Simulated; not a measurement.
# A convergence test on ZnSiAs2 (I-42d): k mesh of the hybrid

Wanted: the cheapest k mesh of the hybrid that holds the HSE06 gap of ZnSiAs2 (I-42d).

Method: DFT, HSE06, plane waves, PAW; PAW set soft_1.

This is a report of a sequence of runs, with most program output left out.

### 1. Set-up

The structure is tetragonal, space group I-42d (No. 122). Conventional cell: a = 5.607 Å, b = 5.607 Å, c = 10.939 Å, α = 90.00°, β = 90.00°, γ = 90.00°. Nearest to Zn lie 4 As at 2.45 Å. Nearest to Si lie 4 As at 2.37 Å. As has 2 Si at 2.37 Å and 2 Zn at 2.45 Å nearest. Farther neighbours are not listed.

The cell and positions are those that the Materials Project relaxed with its own functionals (PBE, PBE+U or r2SCAN), kept fixed.

### 2. k mesh of the hybrid: 2×2×2

input.yaml reads:

```yaml
crystal:
  lattice:
    - [-2.8034814401, 2.8034814401, 5.4693400406]
    - [2.8034814401, -2.8034814401, 5.4693400406]
    - [2.8034814401, 2.8034814401, -5.4693400406]
  atoms:
    - { symbol: Zn, position: [0.0, 0.0, 0.0] }
    - { symbol: Zn, position: [0.75, 0.25, 0.5] }
    - { symbol: Si, position: [0.5, 0.5, 0.0] }
    - { symbol: Si, position: [0.25, 0.75, 0.5] }
    - { symbol: As, position: [0.875, 0.86220828, 0.48720828] }
    - { symbol: As, position: [0.13779172, 0.625, 0.01279172] }
    - { symbol: As, position: [0.61220828, 0.125, 0.98720828] }
    - { symbol: As, position: [0.375, 0.38779172, 0.51279172] }
kpoints:
  mp_grid: { grid: [2, 2, 2] }
  band_path:
    path:
      - [0.0, 0.0, 0.0]
      - [0.0, 0.0, 0.5]
      - [0.25, 0.25, 0.25]
      - [0.0, 0.5, 0.0]
      - [0.5, 0.5, -0.5]
      - [0.3156849, 0.6843151, -0.3156849]
      - [-0.3156849, 0.3156849, 0.3156849]
      - [-0.1313698, 0.1313698, 0.5]
    npoints: 1
hamiltonian:
  xc: hse06
  pseudopotentials: { kind: paw, paw: { folder: soft_1 } }
scf:
  occupations: { method: fixed }
  n_extra_bands: 6
output:
  eigenvalues: true
```

On the command line:

```
> dft run input.yaml --threads 3 --pin off --max-ram 92160MiB --backend cuda --events-out ev --progress --plain --runs-dir out --devices 1 --max-vram 13GiB
```

Run time: 20 s. Hardware: 1 × NVIDIA H100 80GB HBM3 (shared by 6 runs) with 3 threads of AMD EPYC 7R13 (Zen 3), shared host; peak memory 1.2 GiB; 18 s of CPU time.

This step gave:

```yaml
gap: 1.798 eV
valence_top_at: Γ
conduction_bottom_at: Γ
least_direct_gap: 1.798 eV
exact_exchange_fraction: 0.25
```

The gap is direct, at Γ.

### 3. k mesh of the hybrid: 4×4×4

Changes to input.yaml since step 2:

```diff
@@ -15,3 +15,3 @@
 kpoints:
-  mp_grid: { grid: [2, 2, 2] }
+  mp_grid: { grid: [4, 4, 4] }
   band_path:
```

The job ended after 49 s (1 × NVIDIA H100 80GB HBM3 (shared by 6 runs) with 3 threads; peak memory 1.6 GiB).

This step gave:

```
gap                  : 1.779 eV
valence top at       : Γ
conduction bottom at : Γ
least direct gap     : 1.779 eV
```

The gap is 1.779 eV, −0.019 eV from the run before at this level.

### 4. k mesh of the hybrid: 6×6×6

Changes to input.yaml since step 3:

```diff
@@ -15,3 +15,3 @@
 kpoints:
-  mp_grid: { grid: [4, 4, 4] }
+  mp_grid: { grid: [6, 6, 6] }
   band_path:
```

Elapsed: 2.1 min, on 1 × NVIDIA H100 80GB HBM3 (shared by 6 runs) with 3 threads; peak memory 2.8 GiB.

This step gave:

| Item | Value |
| --- | --- |
| gap | 1.778 eV |
| valence top at | Γ |
| conduction bottom at | Γ |
| least direct gap | 1.778 eV |

The gap is 1.778 eV, −0.001 eV from the run before at this level.

### 5. The series

Differences are against the last row; a negative gap means that bands overlap, and a run with a band path holds that path's time. Times are wall times on 1 × NVIDIA H100 80GB HBM3 (shared by 6 runs) with 3 threads of AMD EPYC 7R13 (Zen 3), shared host, good to a factor of about two.

```csv
k mesh of the hybrid,gap (eV),direct gap (eV),gap error (eV),energy error (meV/atom),irreducible k,time
2×2×2,1.798,1.798,+0.020,+43.3,4,20 s
4×4×4,1.779,1.779,+0.001,+0.8,13,49 s
6×6×6,1.778,1.778,+0.000,+0.0,30,2.1 min
```

### 6. Results

| Property | Result |
| --- | --- |
| 2×2×2 | 1.798 eV |
| 4×4×4 | 1.779 eV |
| 6×6×6 | 1.778 eV |

**Reading.** The gap holds to 0.02 eV from 4×4×4 on. At 2×2×2 the gap is off by +0.020 eV and the energy by +43 meV/atom. The gap is read over the mesh and added points near the edges, so meshes differ mainly through the density and, for a hybrid, the exchange operator.

[Paths, hosts, dates, memory and timing lines, banners, echoed tables and standing remarks are left out of the program output.]

[Logs are printed without paths, hosts, clocks, repeated set-up lines and the standing remarks that a program may print on its own settings, such as how far it seeks lower states.]

[Runs of the session that timed out or met a known fault of the program may be left out.]

[Cells called generated may have been cut or substituted from an entry of the Crystallography Open Database or the Materials Project.]

[Hosts, paths, dates, database ids (printed as entryN), source tags and the programs' standing remarks are cut or masked in the printed files.]
